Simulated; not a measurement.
Consider NaTaO3 (Pnma).

The structure is orthorhombic, space group Pnma (No. 62). The conventional cell has a = 5.521 Å, b = 7.789 Å, c = 5.477 Å, α = 90.00°, β = 90.00°, γ = 90.00°. Nearest to Na lie 9 O at 2.42 to 2.94 Å. Nearest to Ta lie 6 O at 1.98 Å. Nearest to O lie 2 Ta at 1.98 Å and 3 Na at 2.42 to 2.94 Å. Nearest to O lie 2 Ta at 1.98 Å and 3 Na at 2.43 to 2.74 Å. Farther neighbours and most contacts between anions are not listed.

```xyz
20
Lattice="5.5212 0.0000 0.0000 0.0000 7.7890 0.0000 0.0000 0.0000 5.4768" Properties=species:S:1:pos:R:3 pbc="T T T"
Na    2.8600    1.9472    0.0126
Na    2.6612    5.8417    5.4642
Na    5.4218    5.8417    2.7510
Na    0.0994    1.9472    2.7258
Ta    0.0000    0.0000    0.0000
Ta    0.0000    3.8945    0.0000
Ta    2.7606    0.0000    2.7384
Ta    2.7606    3.8945    2.7384
O     5.4654    1.9472    5.1394
O     0.0558    5.8417    0.3374
O     2.8164    5.8417    2.4010
O     2.7048    1.9472    3.0758
O     1.5708    0.2415    1.1737
O     3.9504    4.1360    4.3031
O     1.1898    7.5475    3.9121
O     4.3314    3.6530    1.5647
O     3.9504    7.5475    4.3031
O     1.5708    3.6530    1.1737
O     4.3314    0.2415    1.5647
O     1.1898    4.1360    3.9121
```

The cell and positions come from the Crystallography Open Database and are kept as given unless a step says otherwise. Spin-orbit coupling is left out unless a run names it.

Gaps computed with an electronic-structure code without a self-energy: LDA 2.59 eV, LDA+SOC 2.47 eV, HSE06 4.13 eV and HSE06+SOC 4.02 eV.

Question: What gap should G0W0 on LDA give (4×2×4 mesh, 2919 empty bands, screening to 310 eV, hard PAW files)?

About 4.24 eV: on its mesh the run moves the gap from 2.59 eV by +1.65 eV. Among the scalar-relativistic levels given, HSE06 is nearest (−0.11 eV). Spin-orbit coupling is not in that value; its −0.12 eV at the LDA level would bring it to about 4.12 eV. Bands and cutoff are finite, so the gap is not at the basis limit. The miss can reach some tenths of an eV and take either sign; the mesh is an error of its own. The 4×2×4 mesh is coarse for this cell (its supercell is 16 Å along the shortest edge). The RPA ε∞ on it, from the LDA start, is 5.21, 5.30 and 5.43; such meshes misread the long-range screening, most where the gap is narrow. The many-body steps are scalar-relativistic: spin-orbit coupling is not in them.

Wall times in the study that this comes from, which may hold more runs than are used here (NaTaO3, 20 atoms), all on 1 × NVIDIA GB200 (shared by up to 2 runs) with 16 threads of Arm Neoverse V2, shared host:

| run | level | k-mesh | cutoff | empty bands | screening cutoff | frequencies | wall time |
| --- | --- | --- | --- | --- | --- | --- | --- |
| SCF and bands | LDA | 4×4×4 | 420 eV | – | – | – | 2 s |
| G0W0 | LDA | 4×2×4 | 930 eV | 2919 | 310 eV | contour deformation | 8.9 min |
| SCF and bands | HSE06 | 4×2×4 | 420 eV | – | – | – | 18 s |
| SCF and bands | LDA, spin-orbit | 4×4×4 | 420 eV | – | – | – | 4.7 s |
| SCF and bands | HSE06, spin-orbit | 4×2×4 | 420 eV | – | – | – | 1.7 min |

[Paths, hosts, dates, memory and timing lines, banners, echoed tables and standing remarks are left out of the program output.]

[Logs are printed without paths, hosts, clocks, repeated set-up lines and the standing remarks that a program may print on its own settings, such as how far it seeks lower states.]

[Runs of the session that timed out or met a known fault of the program may be left out.]

[Cells called generated may have been cut or substituted from an entry of the Crystallography Open Database or the Materials Project.]

[Hosts, paths, dates, database ids (printed as entryN), source tags and the programs' standing remarks are cut or masked in the printed files.]
